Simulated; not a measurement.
# The substitutional impurity Br_O in SnO2 (P4_2/mnm) at charge +1, part 2 of 2

One charge state (+1) of a substitutional impurity in SnO2 (P4_2/mnm), run in a cell of 72 host atoms with 1 O taken out and 1 Br put in.

Plane-wave PAW DFT, PBEsol and r2SCAN; relaxation and single points of a defect supercell at fixed charge in a uniform background.

So far: Starting point; Geometry, PBEsol.

**3. Single point on the relaxed structure**

Level of this step: plane-wave PAW DFT, PBEsol; single point of a charged defect supercell on the structure relaxed with PBEsol; PAW set soft_1.

Defect states can disperse in a cell of this size, so the energy is taken again at a 2×2×2 shifted mesh, on the relaxed structure. This run also reports how far each state near the gap is spread.

The sampling is now a 2×2×2 shifted mesh.

qp1.point/input.yaml reads:

```yaml
crystal:
  checkpoint: "../qp1.relax.run"
  host: checkpoint
total_charge: 1
basis:
  ecutwfc: 420
  xc_grid: 2
hamiltonian:
  xc: pbesol
  pseudopotentials: { kind: paw, paw: { folder: soft_1 }, xc_functional: pbe }
kpoints:
  mp_grid: { grid: [2, 2, 2], shift: [0.5, 0.5, 0.5] }
scf:
  occupations: { method: fermi_dirac, width: 0.01 }
  max_iter: 60
output:
  forces: true
  eigenvalues: true
  charged_corrections:
    epsilon: [4.6, 4.6, 4.91]
    static_epsilon: [13.48, 13.48, 10.41]
    defect_position: [0.403126, 0.59683, 0.5]
  eigenstates: { localisation: true }
  populations: true
  band_densities: [{ bands: [v1, v1] }, { bands: [c1, c1] }]
  write_density: true
  write_potential: true
  volumetric_format: npy
checkpoint:
  read: "../qp1.relax.run"
  write: "../qp1.point.run"
  compress: false
  write_wavefunctions: false
  write_every: 100000
```

Started as:

```console
$ dft run input.yaml --threads 4 --pin off --max-ram 7536MiB --backend cpu --events-out ev --progress --plain --runs-dir out
```

Numbers of over 12 decimals in the logs are rounded to 6 here.

The log of the run:

```text
[...]
crystal.checkpoint: the structure is that of <dir>, a `relax` run, at its step 8: its result, under pbesol at a charge of 1 e; 72 atoms read, 0 with a starting moment; crystal.structure_sha256 for this input is
[...]
Crystal: 72 atoms, lattice volume = 876.309 Å³
Basis set: ecut = 420 eV, 17113 PW (Γ), exchange–correlation on 128×128×144 points (8 copies of the dense FFT grid, shifted against one another)
Bands: 384, of which v1, the nominal top of the filled ones, is band 312 counted from 1 (311 counted from 0)
Symmetry: 1 space group operations
[...]
k-points: 4 of 8 (time reversal used)
[...]
SCF iter   6: F=-171903.086723 eV  HF=-171903.086723 eV  |F-HF|=1.75e-10  |Δ(HF+E_count)|=   4.99e-8  Δρ=9.90e-7  dr2=5.82e-9  ethr=1.60e-11  ⟨swp⟩=7.0  Hψ=9872  notcnv=0
SCF 1 converged in 6 iterations: F = -171903.086723 eV  dr2 = 5.82e-9
[...]
SCF converged after 6 iterations
Free energy (F): -171903.086723 eV
[...]
Internal energy: -171903.086723 eV  (E = F + TS)
E sigma→0 (E₀):  -171903.086723 eV
Fermi energy:    10.308549 eV
[...]
--- Forces (eV/Å), atoms counted from 1 ---
  atom   1  Sn     0.00441290     0.00214679     0.00512985
  atom   2  Sn     0.00180825    -0.00266338    -0.00144940
  [... 9 atoms left out ...]
  atom  12  O      0.00345299    -0.01065615     0.00213648
  [... 12 atoms left out ...]
  atom  25  Sn    -0.00363799    -0.00064792     0.00136679
  [... 2 atoms left out ...]
  atom  28  Br    -0.01701168     0.01279196     0.00371918
  [... 1 atom left out ...]
  atom  30  O     -0.00245275    -0.00023933    -0.00447223
  [... 5 atoms left out ...]
  atom  36  O     -0.00464855     0.00450616     0.00395071
  [... 10 atoms left out ...]
  atom  47  O      0.01494060    -0.01412025     0.00018406
  [... 14 atoms left out ...]
  atom  62  Sn     0.00712577    -0.00286513    -0.01483555
  atom  63  O      0.00773853     0.00324990    -0.00212951
  [... 4 atoms left out ...]
  atom  68  Sn     0.00590758    -0.00063748     0.01156347
  atom  69  O      0.00498062     0.00269126    -0.00020322
  [... 3 atoms left out ...]
  max |Σ_I F_I| component: 1.08e-5 eV/Å
[...]
F Makov-Payne    = n/a  (the rows are of the electrons' constant alone; dft place-levels tells what screens the charge)
[...]
--- Band table (eV) ---
[...]
[... further k-points left out ...]
--- Löwdin populations: 72 sites ---
  site symbol       q [e]
     0     Sn     12.2785
     1     Sn     12.2617
  [... 9 atoms left out ...]
    11      O      6.7984
  [... 12 atoms left out ...]
    24     Sn     12.3722
  [... 2 atoms left out ...]
    27     Br      6.8304
  [... 1 atom left out ...]
    29      O      6.7885
  [... 5 atoms left out ...]
    35      O      6.7885
  [... 10 atoms left out ...]
    46      O      6.7834
  [... 14 atoms left out ...]
    61     Sn     12.3815
    62      O      6.7915
  [... 4 atoms left out ...]
    67     Sn     12.3816
    68      O      6.7915
  [... 3 atoms left out ...]
  spilling = 0.004926 (of n_electrons = 624.000000)
--- Band densities, each state counted as filled ---
  window                                       electrons  max residual (eV)  cut levels
  bands: [v1, v1]                               2.000000             2.0e-9           0
  bands: [c1, c1]                               2.000000             1.1e-4           0
```

Elapsed: 85 s, on 4 threads of Intel Xeon Platinum 8223CL at 3.00GHz (Skylake/Cascade Lake), shared host; peak memory 5.5 GiB; 5.4 min of CPU time.

Under PBEsol at a 2×2×2 shifted mesh the largest force component on this structure is 0.02 eV/Å.

States next to the filling edge at the first k-point, on the run's own zero (eigenstates.tsv). The participation number counts the atoms that a state is spread over, of 72; bands count from 0.

```
spin  band  energy (eV)  occupation  participation  largest share on  share
both   306        8.801        2.00           30.1               O23   0.07
both   307        8.841        2.00           32.8               O57   0.07
both   308        8.879        2.00           24.4               O18   0.11
both   309        8.932        2.00           18.7               O27   0.14
both   310        8.975        2.00           23.1               O12   0.12
both   311        9.187        2.00           40.6               O16   0.05
both   312       11.425        0.00           69.9               Sn7   0.02
both   313       12.852        0.00           55.7              Sn68   0.05
both   314       12.943        0.00           59.4              Sn50   0.03
both   315       13.070        0.00           64.1              Sn62   0.04
both   316       13.566        0.00           57.7               Sn7   0.04
```

Under PBEsol at the first k-point of a 2×2×2 shifted mesh, the highest filled state is spread over 41 of 72 atoms, and the lowest empty one, 2.24 eV above it, is spread over 70 of 72 atoms.

Valence electrons by atom (Löwdin), nearest atoms first, with the excess over far atoms of the same element, which can also hold differences between inequivalent host sites (the log counts sites from 0):

```
atom  distance from the centre (Å)  electrons  excess
Br28                          0.53      6.830       -
Sn62                          2.35     12.382   0.114
Sn68                          2.36     12.382   0.114
Sn25                          2.47     12.372   0.105
 O47                          2.66      6.783  -0.008
 O63                          2.92      6.792   0.000
 O69                          2.92      6.792   0.000
 O36                          2.96      6.789  -0.003
```

Smooth density of the highest filled band in the ab plane at fractional z = 0.500, through the centre, with atoms of Sn and O and Br within 0.45 Å of it.

Ten steps, logarithmic in the rise over the least value, from '0' (0.000 Å⁻³) to '9' (0.060 Å⁻³), each cell a mean:
```
126632112332111366431111111
356632111111124699631111111
366211111111136986421111111
233211111111135762111111111
111112211111123332111111111
111111111111111111111111111
111111112332211111111111221
211111123454321111111112443
321111123566532111111123786
321111344056532111111258886
211112467404432111111358732
112222468753221122211234421
114532356653111355321122211
125742223321112477421111111
257521111111113675211111111
245411111111113553211111111
122211111111111222111111111
111111111111111111111111111
111111111222211111111111221
211111111245532111111112443
211111111179742111111123775
211111123799742111111258874
111111124898221111111257721
113321123565211233221234321
```
Columns run along a (9.5 Å), rows up along b (9.5 Å). Atoms in or near the plane, at fractional coordinates: Sn at (0.25, 0.25), O at (0.40, 0.09), O at (0.10, 0.40), Sn at (0.23, 0.79), Br at (0.36, 0.57), O at (0.08, 0.93), Sn at (0.75, 0.25), O at (0.90, 0.10), O at (0.61, 0.40), Sn at (0.75, 0.75), O at (0.90, 0.60), O at (0.60, 0.90).

Smooth density of the lowest empty band in the ab plane at fractional z = 0.500, through the centre, with atoms of Sn and O and Br within 0.45 Å of it.

Ten even steps from '_' (-0.38 × 1e-2 Å⁻³) to '@' (3.55 × 1e-2 Å⁻³), each cell a mean:
```
..--==--......................::::....__..............
..++@@**....................::**%%==..................
..--**==....::::::............++##==..................
..............::::::......__....::....::::::::........
........::..__..::::......____......::::..::::::......
......::::..__..--::....____......::::______::::......
......::::::::----......____......::::..__..::........
__......::::--::::..........__......::::::::::........
..............::..::====::..__........::::....::====..
....................--++--..__................==@@@@::
..................__::==::....................::++==..
........__..........::::............__................
....::::........................::....................
..==@@%%--....................**@@==..................
..--%%##::....................**%%++..................
....::::..::::--::::......__....::......::::..........
........::::::::::::........__..............::........
........::::____..::................::..____..........
........::::____::::................::..__..........__
__......::::::::::........__........::::..............
__........::::::....====::....................--++--..
..................::##@@==....................==%%**..
....................==**::....................::==--..
........__..........................__....____........
```
Columns run along a (9.5 Å), rows up along b (9.5 Å). Atoms in or near the plane, at fractional coordinates: Sn at (0.25, 0.25), O at (0.40, 0.09), O at (0.10, 0.40), Sn at (0.23, 0.79), Br at (0.36, 0.57), O at (0.08, 0.93), Sn at (0.75, 0.25), O at (0.90, 0.10), O at (0.61, 0.40), Sn at (0.75, 0.75), O at (0.90, 0.60), O at (0.60, 0.90).

Electrostatic potential energy in the ab plane at fractional z = 0.500, through the centre, with atoms of Sn and O and Br within 0.45 Å of it. With pseudopotentials it is smooth inside the atoms' cores, unlike the true potential.

Ten even steps from '_' (-32 eV) to '@' (16 eV), each cell a mean:
```
##--..--%%@@@@@@@@@@@@@@@@%%%%**++##@@@@@@@@@@@@@@@@@@
**..____**%%%%%%%%@@@@@@@@@@**..__::%%@@@@@@@@@@@@@@@@
%%--..::**++==++##%%@@@@@@@@**..__..##%%%%%%%%@@@@@@@@
@@%%##**----++----##@@@@@@@@@@**==++##==--==##%%@@@@@@
@@@@%%**::%%@@##::**%%@@@@@@@@@@@@##----**==--##@@@@@@
@@@@%%**::**@@**::**%%@@@@@@@@@@%%**::%%@@%%::**%%@@@@
@@@@@@%%==::::::==##%%@@@@@@@@@@%%##::**%%**::**%%@@@@
@@@@@@@@%%******######%%@@@@@@@@@@%%++--::--++####%%@@
@@@@@@@@@@%%%%##--....++%%@@@@@@@@@@%%##**####--..--%%
@@@@@@@@@@@@%%++________**%%@@@@@@@@@@@@@@@@##..____++
%%@@@@@@@@@@%%==________++%%@@@@@@@@@@@@@@@@@@==..::##
%%%%@@@@@@@@@@##::____--##%%%%@@@@@@@@@@@@@@@@@@%%%%%%
%%##++**@@@@@@%%##****##%%%%%%**==**@@@@@@@@@@@@@@@@@@
%%--____==@@@@@@@@%%%%@@@@@@##..__..**@@@@@@@@@@@@@@@@
%%--____==%%%%%%%%@@@@@@@@@@##::____**%%%%%%%%@@@@@@@@
@@##====##**====**%%@@@@@@@@@@**==++**++--==**%%@@@@@@
@@@@@@%%**::====::++%%@@@@@@@@@@@@##----**==--##%%@@@@
@@@@@@%%====@@@@++--##@@@@@@@@@@@@##::##@@@@--++%%@@@@
@@@@@@%%====%%@@====%%@@@@@@@@@@@@##--++%%##::**%%@@@@
@@@@@@%%**--::----**%%%%@@@@@@@@@@%%++--::::++####%%@@
@@@@@@@@%%##****##++::::**@@@@@@@@@@%%##**####::..::%%
@@@@@@@@@@@@@@@@%%--____::%%@@@@@@@@@@@@@@@@**..__..**
@@@@@@@@@@@@@@@@@@++....==%%@@@@@@@@@@@@@@@@%%==::--%%
%%%%%%@@@@@@@@@@@@@@%%##%%%%%%@@@@@@@@@@@@@@@@@@%%%%%%
```
Columns run along a (9.5 Å; values clipped at the 3rd and 97th percentile), rows up along b (9.5 Å). Atoms in or near the plane, at fractional coordinates: Sn at (0.25, 0.25), O at (0.40, 0.09), O at (0.10, 0.40), Sn at (0.23, 0.79), Br at (0.36, 0.57), O at (0.08, 0.93), Sn at (0.75, 0.25), O at (0.90, 0.10), O at (0.61, 0.40), Sn at (0.75, 0.75), O at (0.90, 0.60), O at (0.60, 0.90).

**4. Single point, r2SCAN**

r2SCAN on the same structure is run to see how far the result rests on the functional, though not on the errors that semilocal functionals share; the sampling changes too, to one point at (¼, ¼, ¼), so differences hold both changes.

The sampling is now one point at (¼, ¼, ¼).

qp1.r2scan/input.yaml reads:

```yaml
crystal:
  checkpoint: "../qp1.relax.run"
  host: checkpoint
total_charge: 1
basis:
  ecutwfc: 500
  xc_grid: 2
hamiltonian:
  xc: r2scan
  pseudopotentials: { kind: paw, paw: { folder: soft_1 } }
kpoints:
  mp_grid: { grid: [1, 1, 1], shift: [0.25, 0.25, 0.25] }
scf:
  occupations: { method: fermi_dirac, width: 0.01 }
  max_iter: 60
output:
  forces: true
  eigenvalues: true
  charged_corrections:
    epsilon: [4.6, 4.6, 4.91]
    static_epsilon: [13.48, 13.48, 10.41]
    defect_position: [0.403126, 0.59683, 0.5]
checkpoint:
  write: "../qp1.r2scan.run"
  compress: false
  write_wavefunctions: false
  write_every: 100000
```

The log of the run:

```text
[...]
Crystal: 72 atoms, lattice volume = 876.309 Å³
Basis set: ecut = 500 eV, 22255 PW (Γ), exchange–correlation on 144×144×144 points (8 copies of the dense FFT grid, shifted against one another)
Bands: 384, of which v1, the nominal top of the filled ones, is band 312 counted from 1 (311 counted from 0)
Symmetry: 1 space group operations
[...]
k-points: 1
[...]
SCF iter   1: F=—  HF=-174467.721369 eV  |F-HF|=—  |Δ(HF+E_count)|=         —  Δρ=8.51e-2  dr2=5.14e1  dr2_τ=6.15e0  ethr=3.10e-3  ⟨swp⟩=5.0  Hψ=1390  notcnv=0  defer=50
[...]
SCF iter   3: F=—  HF=-174463.138485 eV  |F-HF|=—  |Δ(HF+E_count)|=    1.42e0  Δρ=1.38e-2  dr2=1.33e0  dr2_τ=9.84e-2  ethr=1.29e-3  ⟨swp⟩=3.0  Hψ=632  notcnv=0  defer=45
[...]
Fermi energy:    10.361432 eV
[...]
--- Forces (eV/Å), atoms counted from 1 ---
  atom   1  Sn     0.01909765    -0.00508066     0.00975791
  atom   2  Sn    -0.01581992     0.02053527    -0.00095704
  [... 9 atoms left out ...]
  atom  12  O      0.01424847    -0.00690402    -0.05621365
  [... 12 atoms left out ...]
  atom  25  Sn    -0.07519762    -0.02376658     0.00116410
  [... 2 atoms left out ...]
  atom  28  Br     0.16886373     0.18959989    -0.00054472
  [... 1 atom left out ...]
  atom  30  O     -0.01717344     0.03587028     0.01614098
  [... 5 atoms left out ...]
  atom  36  O     -0.01935058     0.03740489    -0.01819654
  [... 10 atoms left out ...]
  atom  47  O      0.03635759    -0.03947353    -0.00062070
  [... 14 atoms left out ...]
  atom  62  Sn    -0.01078181    -0.01384789    -0.06637313
  atom  63  O     -0.01998499    -0.06438427    -0.00719737
  [... 4 atoms left out ...]
  atom  68  Sn    -0.01216904    -0.01261940     0.06411021
  atom  69  O     -0.02119523    -0.06450159     0.00868905
  [... 3 atoms left out ...]
  max |Σ_I F_I| component: 2.38e-3 eV/Å
[...]
--- Band table (eV) ---
[...]
[key lines of the parts left out:]
SCF converged after 10 iterations
Free energy (F): -174463.251486 eV
```

Elapsed: 30 s, on 4 threads; peak memory 2.6 GiB; 1.9 min of CPU time.

Under r2SCAN at one point at (¼, ¼, ¼) the largest force component on this structure is 0.19 eV/Å, so it isn't at rest in these settings. Filled and empty levels lie 2.94 eV apart, against 2.24 eV under PBEsol at the same k-points.

From the caveats of place-levels on the PBEsol run of this state at a 2×2×2 shifted mesh, each cut to its opening words:

- charge +1: it parts from the run at its places by a charge that spreads by about 4.2 Å along one vector (1.7 Å or more is wide), by its potential at epsilon [4.6, 4.6, [...]
- charge +1: its displacements don't fall off away from the defect: farther atoms stand 0.07 Å off the host's places

**5. Outcome**

```yaml
charge: +1
total_moment: none, the run has no spin polarisation
energy_gained_in_the_first_finished_relaxation_of_this_state_as_set_up: 8.64 eV, from the randomly displaced start
largest_displacement_from_the_ideal_sites_pbesol: 0.53 Å
neighbours_of_br28_pbesol: Sn 2.44, Sn 2.50, Sn 2.50, O 2.77, O 2.77, O 2.78, O 2.78 Å
move_of_br28_off_its_site: 0.53 Å
highest_filled_state_at_the_first_k_point: spread over 41 of 72 atoms
lowest_empty_state_at_the_first_k_point: 2.24 eV above it, spread over 70 of 72 atoms
```

At charge +1 the cell relaxes by 8.64 eV from its start (a figure that depends in part on that start) in its first finished relaxation; after the last one (PBEsol) atoms stand up to 0.53 Å from the ideal sites; at the first k-point the highest filled state is spread over 41 of 72 atoms and the lowest empty one lies 2.24 eV above it. place-levels (PBEsol) holds charge +1 at 0 μB, and puts (+1/0) at 0.93 eV (with band filling) above the valence top, with a gap of 0.92 eV. The energy fell by 8.641 eV from the randomly displaced start; against the sites as typed, Br28 ends farthest off, by 0.53 Å, once the mean shift is taken out. Against a neutral run at the same places, place-levels reads the difference in charge as wide (4.16 Å where it is widest against the cell, wide from 1.65 Å); the carrier so read can be that of either run. Limits: PBEsol makes the gap too small and tends to spread out bound carriers; spin–orbit coupling, which can matter with heavy atoms, is left out.

[Logs are printed without paths, hosts, clocks, repeated set-up lines and the standing remarks that a program may print on its own settings, such as how far it seeks lower states.]

[Hosts, paths, dates, database ids (printed as entryN), source tags and the programs' standing remarks are cut or masked in the printed files.]

[A defect's name tells the site on which it was built; relaxed atoms can leave that site.]

[For some hosts the program warned that the k-mesh of the response run may be too coarse for force constants and the static dielectric constant; such warnings are not shown here.]
